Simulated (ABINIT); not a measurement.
Two runs on In2S3 (R-3c).

```cif
data_structure
_symmetry_space_group_name_H-M 'P 1'
_symmetry_Int_Tables_number 1
_cell_length_a 6.9749
_cell_length_b 6.9749
_cell_length_c 6.9749
_cell_angle_alpha 56.111
_cell_angle_beta 56.111
_cell_angle_gamma 56.111
_cell_volume 218.33
loop_
_atom_site_label
_atom_site_type_symbol
_atom_site_fract_x
_atom_site_fract_y
_atom_site_fract_z
_atom_site_occupancy
In1 In 0.35500 0.35500 0.35500 1
In2 In 0.14500 0.14500 0.14500 1
In3 In 0.64500 0.64500 0.64500 1
In4 In 0.85500 0.85500 0.85500 1
S5 S 0.56000 0.94000 0.25000 1
S6 S 0.25000 0.56000 0.94000 1
S7 S 0.94000 0.25000 0.56000 1
S8 S 0.44000 0.06000 0.75000 1
S9 S 0.75000 0.44000 0.06000 1
S10 S 0.06000 0.75000 0.44000 1
```

The cell and positions come from the Crystallography Open Database and are kept as given unless a step says otherwise.

The first (ABINIT, G0W0 on PBEsol, norm-conserving files, 2×2×2 mesh, 149 bands, screening to 87.1 eV, Godby-Needs plasmon pole) moved the gap on the mesh from 0.62 eV to 1.68 eV.

**Question.** What gap does the second give (ABINIT, self-consistent COHSEX on PBEsol, norm-conserving files, 2×2×2 mesh, 149 bands, screening to 87.1 eV, static, carried to self-consistency)?

2.26 eV, that is +0.58 eV from the first. The static self-energy lacks the factor Z, and iterating it weakens the screening, so it overshoots.

A denser mesh or path gives a starting gap of 0.46 eV: the GW mesh misses a band edge, so its gaps are not the fundamental one.

The 2×2×2 mesh is coarse for this cell, which bears on the long-range parts of exchange and screening.

Wall times in the study that this comes from, which may hold more runs than are used here (ABINIT, PBEsol, In2S3, 10 atoms, cutoff 33 Ha), all on 4 MPI ranks of Intel Xeon Platinum 8259CL at 2.50GHz (Skylake/Cascade Lake), shared host:

| run | k-mesh | bands | screening cutoff | frequencies | runs | wall time |
| --- | --- | --- | --- | --- | --- | --- |
| SCF | 4×4×4 | – | – | – | 1 | 8.1 min |
| states at fixed density | 2×2×2 | 163 | – | – | 1 | 3.6 min |
| screening | 2×2×2 | 149 | 3.2 Ha | plasmon pole | 1 | 4.8 min |
| G0W0 self-energy | 2×2×2 | 149 | 3.2 Ha | plasmon pole | 1 | 35 s |
| self-consistent COHSEX self-energy, one cycle | 2×2×2 | 149 | 3.2 Ha | – | 8 | 4.2 to 5.2 min each |
| screening, one cycle | 2×2×2 | 149 | 3.2 Ha | – | 14 | 74 s to 3 min each |

Each time is that of one step. Some steps read the files of earlier runs, which need not all be listed here.

[Paths, hosts, dates, memory and timing lines, banners, echoed tables and standing remarks are left out of the program output.]

[Logs are printed without paths, hosts, clocks, repeated set-up lines and the standing remarks that a program may print on its own settings, such as how far it seeks lower states.]

[Runs of the session that timed out or met a known fault of the program may be left out.]

[Hosts, paths, dates, database ids (printed as entryN), source tags and the programs' standing remarks are cut or masked in the printed files.]

[G0W0 gaps are taken among the corrected bands and points alone; a level outside them can change the order at an edge.]

[Where the unnamed code stands beside ABINIT at settings called matched, ABINIT's density can come from a denser mesh and the files from another edition; pairs whose starting gaps differed by over 0.03 eV were left out, so agreement reads better than it is.]
